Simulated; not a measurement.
**Angle-resolved view of monolayer ZrS3**

Aim: the bands that angle-resolved photoemission would see on monolayer ZrS3, and the vacuum level.

Method: DFT, PBEsol, plane-wave PAW, default files, scalar-relativistic.

## 1. Set-up

The cell holds 8 atoms: 6 S and 2 Zr. Cell: a = 5.178 Å, b = 3.652 Å, c = 20.912 Å, α = 90.0°, β = 90.0°, γ = 90.0°. It derives from ZrS3. How the cell was made: sheets cut from a layered crystal; 1 sheet. Regions: L1, 2 atoms (2 S); L2, 1 atom (1 Zr); L3, 1 atom (1 S); in, 2 atoms (1 S and 1 Zr); rest, 2 atoms (2 S). Vacuum lies along c.

## 2. Relaxation

The cut or typed positions aren't at rest, and spectra shift with geometry, so the relaxation comes first. A dispersion term is on.

File input.yaml:

```yaml
crystal:
  lattice:
    - [5.178484273, 0.0, 0.0]
    - [0.0, 3.65162466, 0.0]
    - [0.0, 0.0, 20.9120110882]
  atoms:
    - { symbol: S, position: [0.936644859, 0.25, 0.641354437] }
    - { symbol: S, position: [0.334358237, 0.25, 0.641231533] }
    - { symbol: Zr, position: [0.135204167, 0.75, 0.566202091] }
    - { symbol: S, position: [0.635296352, 0.75, 0.523026102] }
    - { symbol: S, position: [0.135250859, 0.25, 0.476973898] }
    - { symbol: Zr, position: [0.635343044, 0.25, 0.433797909] }
    - { symbol: S, position: [0.436188974, 0.75, 0.358768467] }
    - { symbol: S, position: [0.833902352, 0.75, 0.358645563] }
kpoints:
  mp_grid: { grid: [4, 6, 1] }
scf:
  occupations: { method: fermi_dirac, width: 0.02 }
  n_extra_bands: 8
hamiltonian:
  xc: pbesol
  pseudopotentials: { kind: paw }
  dispersion: d3bj
output:
  forces: true
  write_potential: true
  volumetric_format: []
relax:
  f_tol: 0.03
  max_steps: 45
  cell: { fix: [c, alpha, beta] }
```

Launch:

```sh
dft run input.yaml --threads 2 --pin off --max-ram 4096MiB --backend cpu --events-out ev --progress --plain --runs-dir out
```

Numbers of over 12 decimals in the logs are rounded to 6 here.

What it wrote:

```text
scf.n_extra_bands = 8 over 30 filled bands (N_el = 60.0): the run solves 38 bands
Engine: dft, aarch64-unknown-linux-gnu
Pseudopotentials: kind: paw
Pseudopotential: S, paw, valence charge 6, recommended cutoff 420 eV (normal), S.paw
Pseudopotential: Zr, paw, valence charge 12, recommended cutoff 420 eV (normal), Zr.paw
Functional definition: PBEsol
  exchange = pbesol_x
  correlation = pbesol_c
Crystal: 8 atoms, lattice volume = 395.444 Å³
Basis set: ecut = 420 eV, 7713 PW (Γ), exchange–correlation on 72×50×288 points (8 copies of the dense FFT grid, shifted against one another)
Bands: 38, of which v1, the nominal top of the filled ones, is band 30 counted from 1 (29 counted from 0)
Symmetry: 4 space group operations
Space group: P21/m (ITA 11), of the structure as read, at distance tolerance 7.3e-5 Å
k-points: 12 of 24
Non-local potential: S, projectors of the file, l = 0: 2, l = 1: 2, l = 2: 2
Non-local potential: Zr, projectors of the file, l = 0: 3, l = 1: 2, l = 2: 2, l = 3: 2
PAW form: soft (Blöchl's): semilocal exchange-correlation on the pseudo side does not see the compensation charge
PAW frozen core: S, regenerated for the run's functional, and the local potential with it (the file was generated under x = pbe(κ = 0.804, μ = 0.219515), c = pbe(β = 0.066725))
PAW frozen core: Zr, regenerated for the run's functional, and the local potential with it (the file was generated under x = pbe(κ = 0.804, μ = 0.219515), c = pbe(β = 0.066725))
PAW one-centre angular grid: S, 110 points (default); XC on 64 Gauss nodes
PAW one-centre angular grid: Zr, 590 points (default); XC on 64 Gauss nodes
Initial density: superposition of atomic densities (neutral atoms: chi_scale 0, normalization atom), corrected by the library's trained network
Initial wavefunctions: pseudopotential atomic-orbital guess
Functional: x = pbesol(κ = 0.804, μ = 0.123457), c = pbesol(β = 0.046)
SCF iter   1: F=—  HF=-13578.807372 eV  |F-HF|=—  |Δ(HF+E_count)|=         —  Δρ=4.61e-3  dr2=2.59e-1  ethr=1.77e-3  ⟨swp⟩=8.7  Hψ=2349  notcnv=0  defer=1
preconditioner: auto → Resta (q_TF=auto, 1.993 Å⁻¹)  ε∞=3.2  [insulator: Δε(μ)=1.028 eV  Ē_g=8.325 eV  σ=0.020 eV  W_gap=1.00  n_scr=48 (ndim 8)  ℏωp=12.4 eV  f_vac=0.554  D(μ)=0.00/eV (n_scr^D=0)  ε∞_Penn≈3.2  vacuum switching on, ρ_ref=5.0e-3 e/Å³]
SCF iter   2: F=—  HF=-13578.781040 eV  |F-HF|=—  |Δ(HF+E_count)|=   2.63e-2  Δρ=2.24e-3  dr2=4.25e-2  ethr=4.32e-4  ⟨swp⟩=3.1  Hψ=821  notcnv=0  defer=29
SCF iter   3: F=—  HF=-13578.775899 eV  |F-HF|=—  |Δ(HF+E_count)|=   5.14e-3  Δρ=1.12e-3  dr2=4.67e-3  ethr=7.08e-5  ⟨swp⟩=2.4  Hψ=682  notcnv=0  defer=29
SCF iter   4: F=—  HF=-13578.776929 eV  |F-HF|=—  |Δ(HF+E_count)|=   1.03e-3  Δρ=1.87e-4  dr2=2.29e-4  ethr=7.78e-6  ⟨swp⟩=2.5  Hψ=848  notcnv=0  defer=29
SCF iter   5: F=—  HF=-13578.776982 eV  |F-HF|=—  |Δ(HF+E_count)|=   5.24e-5  Δρ=5.46e-5  dr2=2.84e-5  ethr=3.82e-7  ⟨swp⟩=2.6  Hψ=801  notcnv=0  defer=29
SCF iter   6: F=—  HF=-13578.776922 eV  |F-HF|=—  |Δ(HF+E_count)|=   6.02e-5  Δρ=2.08e-5  dr2=3.03e-6  ethr=4.73e-8  ⟨swp⟩=2.0  Hψ=648  notcnv=0  defer=29
SCF iter   7: F=—  HF=-13578.776922 eV  |F-HF|=—  |Δ(HF+E_count)|=   7.53e-7  Δρ=1.03e-5  dr2=8.22e-7  ethr=5.05e-9  ⟨swp⟩=2.2  Hψ=731  notcnv=0  defer=29
SCF iter   8: F=-13578.776922 eV  HF=-13578.776922 eV  |F-HF|=2.03e-9  |Δ(HF+E_count)|=  7.28e-11  Δρ=2.21e-6  dr2=3.13e-8  ethr=1.67e-10  ⟨swp⟩=8.4  Hψ=3548  notcnv=0
SCF 1 converged in 8 iterations: F = -13578.776922 eV  dr2 = 3.13e-8
  greatest PAW one-centre occupation: 0.996 electrons in one spin orbital (limit 2), on the Zr atom at site 5 (counted from 0), in its partial waves of l = 0
relax step   1: F+E_penalty+E_count = -13578.77692241 eV  Δ(F+E_penalty+E_count) = +0.000e0 eV  max|allowed force component| = 2.665e-1 eV/Å  Δτ_max = 0.0000 Å  P = -1.697 GPa  Ω = 395.444 Å³  fix = [c, alpha, beta]  reactions: c -1.412 GPa; beta +0.003 GPa/rad  (8 SCF iters, dr2 threshold 1.00e-7 eV, accepted)
Crystal: 8 atoms, lattice volume = 369.432 Å³
Basis set: ecut = 420 eV, 7235 PW (Γ), exchange–correlation on 72×50×288 points (8 copies of the dense FFT grid, shifted against one another)
Initial density: handed on by an earlier stage of this run
Initial wavefunctions: those handed on with the density
iter 1 solved again at ethr=1.04e-3 eV; its pass at ethr=3.10e-3 eV (dr2=6.27e-1 eV) is discarded
SCF iter   1: F=—  HF=-13578.715061 eV  |F-HF|=—  |Δ(HF+E_count)|=         —  Δρ=1.06e-2  dr2=6.34e-1  ethr=1.04e-3  ⟨swp⟩=1.7  Hψ=2926  notcnv=0
preconditioner: auto → Resta (q_TF=auto, 2.015 Å⁻¹)  ε∞=3.2  [insulator: Δε(μ)=0.696 eV  Ē_g=8.690 eV  σ=0.020 eV  W_gap=1.00  n_scr=48 (ndim 8)  ℏωp=12.8 eV  f_vac=0.572  D(μ)=0.00/eV (n_scr^D=0)  ε∞_Penn≈3.2  vacuum switching on, ρ_ref=5.5e-3 e/Å³]
SCF iter   2: F=—  HF=-13578.619500 eV  |F-HF|=—  |Δ(HF+E_count)|=   9.56e-2  Δρ=4.95e-3  dr2=1.27e-1  ethr=1.04e-3  ⟨swp⟩=3.4  Hψ=806  notcnv=0
SCF iter   3: F=—  HF=-13578.599791 eV  |F-HF|=—  |Δ(HF+E_count)|=   1.97e-2  Δρ=2.85e-3  dr2=2.15e-2  ethr=2.11e-4  ⟨swp⟩=2.8  Hψ=753  notcnv=0  defer=20
SCF iter   4: F=—  HF=-13578.596858 eV  |F-HF|=—  |Δ(HF+E_count)|=   2.93e-3  Δρ=1.13e-3  dr2=3.75e-3  ethr=3.59e-5  ⟨swp⟩=2.3  Hψ=659  notcnv=0  defer=22
SCF iter   5: F=—  HF=-13578.596384 eV  |F-HF|=—  |Δ(HF+E_count)|=   4.74e-4  Δρ=2.05e-4  dr2=1.24e-4  ethr=6.24e-6  ⟨swp⟩=2.4  Hψ=734  notcnv=0  defer=22
SCF iter   6: F=—  HF=-13578.596443 eV  |F-HF|=—  |Δ(HF+E_count)|=   5.93e-5  Δρ=3.61e-5  dr2=5.08e-6  ethr=2.06e-7  ⟨swp⟩=2.3  Hψ=747  notcnv=0  defer=22
SCF iter   7: F=-13578.596445 eV  HF=-13578.596445 eV  |F-HF|=3.26e-8  |Δ(HF+E_count)|=   1.09e-6  Δρ=7.15e-6  dr2=2.03e-7  ethr=1.33e-9  ⟨swp⟩=11.9  Hψ=3961  notcnv=0
SCF 2 converged in 7 iterations: F = -13578.596445 eV  dr2 = 2.03e-7
relax step   2: F+E_penalty+E_count = -13578.59644454 eV  Δ(F+E_penalty+E_count) = +1.805e-1 eV  max|allowed force component| = 7.821e-1 eV/Å  Δτ_max = 0.1940 Å  P = +2.314 GPa  Ω = 369.432 Å³  energy of the carried Pulay correction = +9.849e-4 eV  fix = [c, alpha, beta]  (7 SCF iters, dr2 threshold 8.00e-7 eV, rejected (line search))
Crystal: 8 atoms, lattice volume = 377.359 Å³
Basis set: ecut = 420 eV, 7347 PW (Γ), exchange–correlation on 72×50×288 points (8 copies of the dense FFT grid, shifted against one another)
iter 1 solved again at ethr=6.14e-4 eV; its pass at ethr=3.10e-3 eV (dr2=3.68e-1 eV) is discarded
SCF iter   1: F=—  HF=-13579.000325 eV  |F-HF|=—  |Δ(HF+E_count)|=         —  Δρ=9.25e-3  dr2=3.68e-1  ethr=6.14e-4  ⟨swp⟩=2.3  Hψ=2707  notcnv=0
preconditioner: auto → Resta (q_TF=auto, 2.008 Å⁻¹)  ε∞=3.2  [insulator: Δε(μ)=0.972 eV  Ē_g=8.635 eV  σ=0.020 eV  W_gap=1.00  n_scr=48 (ndim 8)  ℏωp=12.7 eV  f_vac=0.553  D(μ)=0.00/eV (n_scr^D=0)  ε∞_Penn≈3.2  vacuum switching on, ρ_ref=5.4e-3 e/Å³]
SCF iter   2: F=—  HF=-13578.943798 eV  |F-HF|=—  |Δ(HF+E_count)|=   5.65e-2  Δρ=4.12e-3  dr2=7.10e-2  ethr=6.13e-4  ⟨swp⟩=3.4  Hψ=783  notcnv=0
SCF iter   3: F=—  HF=-13578.934417 eV  |F-HF|=—  |Δ(HF+E_count)|=   9.38e-3  Δρ=2.39e-3  dr2=1.73e-2  ethr=1.18e-4  ⟨swp⟩=2.9  Hψ=795  notcnv=0  defer=19
SCF iter   4: F=—  HF=-13578.932374 eV  |F-HF|=—  |Δ(HF+E_count)|=   2.04e-3  Δρ=2.97e-4  dr2=2.92e-4  ethr=2.88e-5  ⟨swp⟩=2.5  Hψ=766  notcnv=0  defer=24
SCF iter   5: F=—  HF=-13578.932431 eV  |F-HF|=—  |Δ(HF+E_count)|=   5.75e-5  Δρ=9.97e-5  dr2=4.68e-5  ethr=4.86e-7  ⟨swp⟩=2.5  Hψ=831  notcnv=0  defer=24
SCF iter   6: F=—  HF=-13578.932396 eV  |F-HF|=—  |Δ(HF+E_count)|=   3.49e-5  Δρ=2.95e-5  dr2=4.65e-6  ethr=7.80e-8  ⟨swp⟩=2.1  Hψ=670  notcnv=0  defer=24
SCF iter   7: F=—  HF=-13578.932362 eV  |F-HF|=—  |Δ(HF+E_count)|=   3.41e-5  Δρ=7.09e-6  dr2=3.05e-7  ethr=7.76e-9  ⟨swp⟩=2.0  Hψ=670  notcnv=0  defer=24
SCF iter   8: F=—  HF=-13578.932363 eV  |F-HF|=—  |Δ(HF+E_count)|=   1.99e-7  Δρ=1.64e-6  dr2=1.91e-8  ethr=5.08e-10  ⟨swp⟩=2.0  Hψ=674  notcnv=0  defer=24
SCF iter   9: F=—  HF=-13578.932363 eV  |F-HF|=—  |Δ(HF+E_count)|=   9.05e-9  Δρ=3.97e-7  dr2=8.87e-10  ethr=3.18e-11  ⟨swp⟩=2.0  Hψ=664  notcnv=0  defer=24
SCF iter  10: F=—  HF=-13578.932363 eV  |F-HF|=—  |Δ(HF+E_count)|=  6.22e-10  Δρ=1.23e-7  dr2=8.14e-11  ethr=1.00e-12  ⟨swp⟩=8.0  Hψ=2715  notcnv=0
SCF iter  11: F=-13578.932363 eV  HF=-13578.932363 eV  |F-HF|=0.00e0  |Δ(HF+E_count)|=  2.91e-11  Δρ=3.91e-8  dr2=1.32e-11  ethr=1.00e-12  ⟨swp⟩=7.0  Hψ=2351  notcnv=0
SCF 3 converged in 11 iterations: F = -13578.932363 eV  dr2 = 1.32e-11
relax step   3: F+E_penalty+E_count = -13578.93236259 eV  Δ(F+E_penalty+E_count) = -1.554e-1 eV  max|allowed force component| = 8.124e-2 eV/Å  Δτ_max = 0.0375 Å  P = -0.234 GPa  Ω = 377.359 Å³  energy of the carried Pulay correction = +6.777e-4 eV  fix = [c, alpha, beta]  reactions: c -0.279 GPa; beta +0.000 GPa/rad  (11 SCF iters, accepted)
Crystal: 8 atoms, lattice volume = 375.022 Å³
Basis set: ecut = 420 eV, 7303 PW (Γ), exchange–correlation on 72×50×288 points (8 copies of the dense FFT grid, shifted against one another)
iter 1 solved again at ethr=6.11e-6 eV; its pass at ethr=3.10e-3 eV (dr2=3.67e-3 eV) is discarded
SCF iter   1: F=—  HF=-13578.938403 eV  |F-HF|=—  |Δ(HF+E_count)|=         —  Δρ=8.30e-4  dr2=3.89e-3  ethr=6.11e-6  ⟨swp⟩=3.4  Hψ=2536  notcnv=0
preconditioner: auto → Resta (q_TF=auto, 2.010 Å⁻¹)  ε∞=3.2  [insulator: Δε(μ)=0.911 eV  Ē_g=8.585 eV  σ=0.020 eV  W_gap=1.00  n_scr=48 (ndim 8)  ℏωp=12.7 eV  f_vac=0.557  D(μ)=0.00/eV (n_scr^D=0)  ε∞_Penn≈3.2  vacuum switching on, ρ_ref=5.3e-3 e/Å³]
SCF iter   2: F=—  HF=-13578.937763 eV  |F-HF|=—  |Δ(HF+E_count)|=   6.40e-4  Δρ=3.83e-4  dr2=6.66e-4  ethr=6.11e-6  ⟨swp⟩=2.3  Hψ=665  notcnv=0
SCF iter   3: F=—  HF=-13578.937664 eV  |F-HF|=—  |Δ(HF+E_count)|=   9.84e-5  Δρ=2.07e-4  dr2=1.35e-4  ethr=1.11e-6  ⟨swp⟩=2.0  Hψ=625  notcnv=0
SCF iter   4: F=—  HF=-13578.937617 eV  |F-HF|=—  |Δ(HF+E_count)|=   4.76e-5  Δρ=9.26e-5  dr2=2.53e-5  ethr=2.24e-7  ⟨swp⟩=1.9  Hψ=598  notcnv=0
SCF iter   5: F=—  HF=-13578.937614 eV  |F-HF|=—  |Δ(HF+E_count)|=   2.94e-6  Δρ=1.93e-5  dr2=1.18e-6  ethr=4.22e-8  ⟨swp⟩=2.3  Hψ=732  notcnv=0
SCF iter   6: F=-13578.937614 eV  HF=-13578.937614 eV  |F-HF|=1.21e-8  |Δ(HF+E_count)|=   1.53e-7  Δρ=4.14e-6  dr2=8.89e-8  ethr=6.88e-10  ⟨swp⟩=11.0  Hψ=3614  notcnv=0
SCF 4 converged in 6 iterations: F = -13578.937614 eV  dr2 = 8.89e-8
relax step   4: F+E_penalty+E_count = -13578.93761377 eV  Δ(F+E_penalty+E_count) = -5.251e-3 eV  max|allowed force component| = 4.702e-2 eV/Å  Δτ_max = 0.0180 Å  P = +0.061 GPa  Ω = 375.022 Å³  energy of the carried Pulay correction = +7.676e-4 eV  fix = [c, alpha, beta]  reactions: c +0.075 GPa; beta +0.000 GPa/rad  (6 SCF iters, dr2 threshold 4.13e-7 eV, accepted)
Crystal: 8 atoms, lattice volume = 375.164 Å³
iter 1 solved again at ethr=2.63e-7 eV; its pass at ethr=3.10e-3 eV (dr2=1.58e-4 eV) is discarded
SCF iter   1: F=—  HF=-13578.937951 eV  |F-HF|=—  |Δ(HF+E_count)|=         —  Δρ=2.03e-4  dr2=1.64e-4  ethr=2.63e-7  ⟨swp⟩=3.7  Hψ=2502  notcnv=0
preconditioner: auto → Resta (q_TF=auto, 2.010 Å⁻¹)  ε∞=3.2  [insulator: Δε(μ)=0.920 eV  Ē_g=8.588 eV  σ=0.020 eV  W_gap=1.00  n_scr=48 (ndim 8)  ℏωp=12.7 eV  f_vac=0.556  D(μ)=0.00/eV (n_scr^D=0)  ε∞_Penn≈3.2  vacuum switching on, ρ_ref=5.3e-3 e/Å³]
SCF iter   2: F=—  HF=-13578.937924 eV  |F-HF|=—  |Δ(HF+E_count)|=   2.64e-5  Δρ=9.12e-5  dr2=3.13e-5  ethr=2.63e-7  ⟨swp⟩=2.0  Hψ=612  notcnv=0
SCF iter   3: F=—  HF=-13578.937885 eV  |F-HF|=—  |Δ(HF+E_count)|=   3.90e-5  Δρ=4.96e-5  dr2=6.64e-6  ethr=5.22e-8  ⟨swp⟩=2.0  Hψ=608  notcnv=0
SCF iter   4: F=—  HF=-13578.937884 eV  |F-HF|=—  |Δ(HF+E_count)|=   6.78e-7  Δρ=7.15e-6  dr2=1.53e-7  ethr=1.11e-8  ⟨swp⟩=2.8  Hψ=808  notcnv=0
SCF iter   5: F=-13578.937884 eV  HF=-13578.937884 eV  |F-HF|=1.01e-8  |Δ(HF+E_count)|=   2.51e-8  Δρ=2.31e-6  dr2=2.62e-8  ethr=2.30e-10  ⟨swp⟩=10.3  Hψ=3353  notcnv=0
SCF 5 converged in 5 iterations: F = -13578.937884 eV  dr2 = 2.62e-8
relax step   5: F+E_penalty+E_count = -13578.93788447 eV  Δ(F+E_penalty+E_count) = -2.707e-4 eV  max|allowed force component| = 3.924e-3 eV/Å  Δτ_max = 0.0041 Å  P = -0.002 GPa  Ω = 375.164 Å³  energy of the carried Pulay correction = +7.621e-4 eV  fix = [c, alpha, beta]  reactions: c -0.005 GPa; beta +0.000 GPa/rad  (5 SCF iters, dr2 threshold 1.38e-7 eV, accepted)
Basis set: ecut = 420 eV, 7303 PW (Γ), exchange–correlation on 72×48×288 points (8 copies of the dense FFT grid, shifted against one another)
Initial wavefunctions: pseudopotential atomic-orbital guess (no wavefunctions were taken with the density)
iter 1 solved again at ethr=7.58e-7 eV; its pass at ethr=3.10e-3 eV (dr2=4.55e-4 eV) is discarded
SCF iter   1: F=—  HF=-13578.936853 eV  |F-HF|=—  |Δ(HF+E_count)|=         —  Δρ=2.25e-5  dr2=2.23e-7  ethr=7.58e-7  ⟨swp⟩=3.8  Hψ=3694  notcnv=0
eigensolver tolerance schedule: the retry pair's looser diagonalisation over-reported the residual by 2040.70 of it (diagonalisation noise at 1.00 of the residual, at the tolerance the schedule requests for it); recorded, not acted on — ethr = c·dr2/N_el stays at c = 1.0e-1
preconditioner: auto → Resta (q_TF=auto, 2.010 Å⁻¹)  ε∞=3.2  [insulator: Δε(μ)=0.918 eV  Ē_g=8.585 eV  σ=0.020 eV  W_gap=1.00  n_scr=48 (ndim 8)  ℏωp=12.7 eV  f_vac=0.556  D(μ)=0.00/eV (n_scr^D=0)  ε∞_Penn≈3.2  vacuum switching on, ρ_ref=5.3e-3 e/Å³]
SCF iter   2: F=—  HF=-13578.937216 eV  |F-HF|=—  |Δ(HF+E_count)|=   3.62e-4  Δρ=1.15e-5  dr2=5.25e-8  ethr=3.71e-10  ⟨swp⟩=3.4  Hψ=1120  notcnv=0
SCF iter   3: F=—  HF=-13578.937216 eV  |F-HF|=—  |Δ(HF+E_count)|=   1.64e-7  Δρ=1.84e-6  dr2=7.72e-9  ethr=8.74e-11  ⟨swp⟩=3.0  Hψ=857  notcnv=0
SCF iter   4: F=—  HF=-13578.937216 eV  |F-HF|=—  |Δ(HF+E_count)|=   1.99e-9  Δρ=3.11e-7  dr2=2.85e-10  ethr=1.29e-11  ⟨swp⟩=2.0  Hψ=694  notcnv=0
SCF iter   5: F=—  HF=-13578.937216 eV  |F-HF|=—  |Δ(HF+E_count)|=  6.55e-11  Δρ=1.29e-7  dr2=8.39e-11  ethr=1.00e-12  ⟨swp⟩=9.0  Hψ=2671  notcnv=0
SCF iter   6: F=-13578.937216 eV  HF=-13578.937216 eV  |F-HF|=0.00e0  |Δ(HF+E_count)|=  3.64e-12  Δρ=6.74e-8  dr2=4.55e-11  ethr=1.00e-12  ⟨swp⟩=7.0  Hψ=2298  notcnv=0
SCF 6 converged in 6 iterations: F = -13578.937216 eV  dr2 = 4.55e-11
relax step   6: F+E_penalty+E_count = -13578.93721574 eV  Δ(F+E_penalty+E_count) = +6.687e-4 eV  max|allowed force component| = 3.856e-3 eV/Å  Δτ_max = 0.0000 Å  P = -0.003 GPa  Ω = 375.164 Å³  fix = [c, alpha, beta]  reactions: c -0.005 GPa; beta +0.000 GPa/rad  stress off target by 2.51e-3 GPa on what of the cell is left free  SCF on the basis re-selected at this cell (its energy is not comparable with the rows above)  (6 SCF iters)
basis re-selected at this cell: Δ(F+E_penalty+E_count) = +6.687e-4 eV, ΔP = -0.001 GPa vs the last step (what re-selecting the basis moved, of the pressure what is left beyond the Pulay correction that the steps carried, after the strain that the cell walked since its last selection, with what the two solves' SCF thresholds leave and, on support functions, any second-order correction that the steps lacked; it is no measure of the basis error at this ecutwfc). The dense FFT grid was sized anew with the basis: this SCF ran on 36×24×144 points, the steps before it on 36×25×144, so part of this shift can come from that change (see relax.cell in the input reference). [rest of the remark cut]
WARN: The output density's exchange-correlation potential varies sharply where the density is thin. Do not read a vacuum level from v_tot or v_xc, or from such a field of the output density. On a cell that repeats whose density bears no net charge and no dipole along the vacuum's axis use v_es (v_loc + v_h of the components); under efield.dipole_correction with no amplitude use v_es + v_field, which holds any externa [...]
SCF converged after 6 iterations
Free energy (F): -13578.937216 eV
Harris-Foulkes:  -13578.937216 eV  (|F-HF|=0.00e0)
Internal energy: -13578.937216 eV  (E = F + TS)
E sigma→0 (E₀):  -13578.937216 eV
Fermi energy:    0.487024 eV
--- Per-component energies (eV) ---
  E_band       = -746.254351
  E_kinetic    = 1313.410449
  E_local      = -28902.710601  (includes V_loc(G=0)·N_el)
  E_nonlocal   = 332.387995
  E_hartree    = 13806.272790
  E_xc         = -901.844711
  E_vxc        = -910.281482  (∫ρ·V_xc dr)
  E_paw        = -9304.155866  (= ΣΔE_a)
  E_vpaw       = -191.606786  (= ΣTr[D̂ρ^β])
  E_aug_tail   = 0.000056  (compensation charges beyond the density's cutoff)
  E_ewald      = 10079.046623
  E_disp       = -2.047088  (pairwise vdW)
  E_core_change = 0.703137  (= ΣΔE_core)
  E_smearing   = -0.000000  (= −TS)
  E_closure    = -0.000000  (closes the sum)
  Σ components = -13578.937216   (vs F -13578.937216, Δ=0.00e0)
--- Forces (eV/Å), atoms counted from 1 ---
  atom   1  S     -0.00174867    -0.00000000     0.00065204
  atom   2  S      0.00159785     0.00000000     0.00145925
  atom   3  Zr     0.00017988    -0.00000000     0.00054679
  atom   4  S     -0.00006418     0.00000000    -0.00385563
  atom   5  S      0.00006418    -0.00000000     0.00385563
  atom   6  Zr    -0.00017988     0.00000000    -0.00054679
  atom   7  S     -0.00159785    -0.00000000    -0.00145925
  atom   8  S      0.00174867     0.00000000    -0.00065204
  max |Σ_I F_I| component: 4.34e-19 eV/Å
--- Stress (GPa, compression-positive) ---
       -0.001059      -0.000000      -0.000194
       -0.000000      -0.002514      -0.000000
       -0.000194      -0.000000      -0.005443
  P = ⅓ Tr σ = -0.0030 GPa (-0.030 kbar)
--- Band table (eV; the first three rows and the last of 12) ---
  k-point 0: bands = [... 26 lower, -0.4034, -0.3423, -0.1280, -0.0525, 0.9391, 1.5293, 3.5176, 3.5823, ... 4 higher]
  k-point 1: bands = [... 26 lower, -0.8258, -0.5681, -0.5069, -0.4485, 1.6668, 2.2388, 3.5071, 3.6584, ... 4 higher]
  k-point 2: bands = [... 26 lower, -1.4520, -1.4395, -0.7945, -0.6723, 2.8224, 2.9664, 3.5413, 3.8314, ... 4 higher]
  k-point 11: bands = [... 26 lower, -1.6178, -1.6178, -1.0678, -1.0678, 1.5463, 1.5463, 3.2668, 3.2668, ... 4 higher]
--- Relaxed structure (5 steps of the walk, 4 accepted, 1 SCFs on fresh bases) ---
  F+E_penalty+E_count = -13578.93721574 eV   max|allowed force component| = 3.856e-3 eV/Å   (the final SCF, on the basis selected at the relaxed cell)
  cell:  # Å, volume = 375.1641 Å³
    - [5.025114, 0.0, 0]
    - [0.0, 3.570093, 0.0]
    - [0, 0.0, 20.9120110882]
  atoms:
    - { symbol: S, position: [0.928291, 0.25, 0.639865] }
    - { symbol: S, position: [0.342420, 0.25, 0.639821] }
    - { symbol: Zr, position: [0.135271, 0.75, 0.565623] }
    - { symbol: S, position: [0.635280, 0.75, 0.523593] }
    - { symbol: S, position: [0.135267, 0.25, 0.476407] }
    - { symbol: Zr, position: [0.635276, 0.25, 0.434377] }
    - { symbol: S, position: [0.428128, 0.75, 0.360179] }
    - { symbol: S, position: [0.842256, 0.75, 0.360135] }
```

Wall time 43 s (2 threads of Arm Neoverse V1, shared host); peak memory 0.67 GiB; 84 s of CPU time.

(Continued in part 2 of 3.)

[Logs are printed without paths, hosts, clocks, repeated set-up lines and the standing remarks that a program may print on its own settings, such as how far it seeks lower states.]

[Hosts, paths, dates, database ids (printed as entryN), source tags and the programs' standing remarks are cut or masked in the printed files.]

[Maps of the electrostatic potential energy from the program leave out the sawtooth potential of an applied field or a dipole correction, so their vacuum need not be flat; work functions include it.]
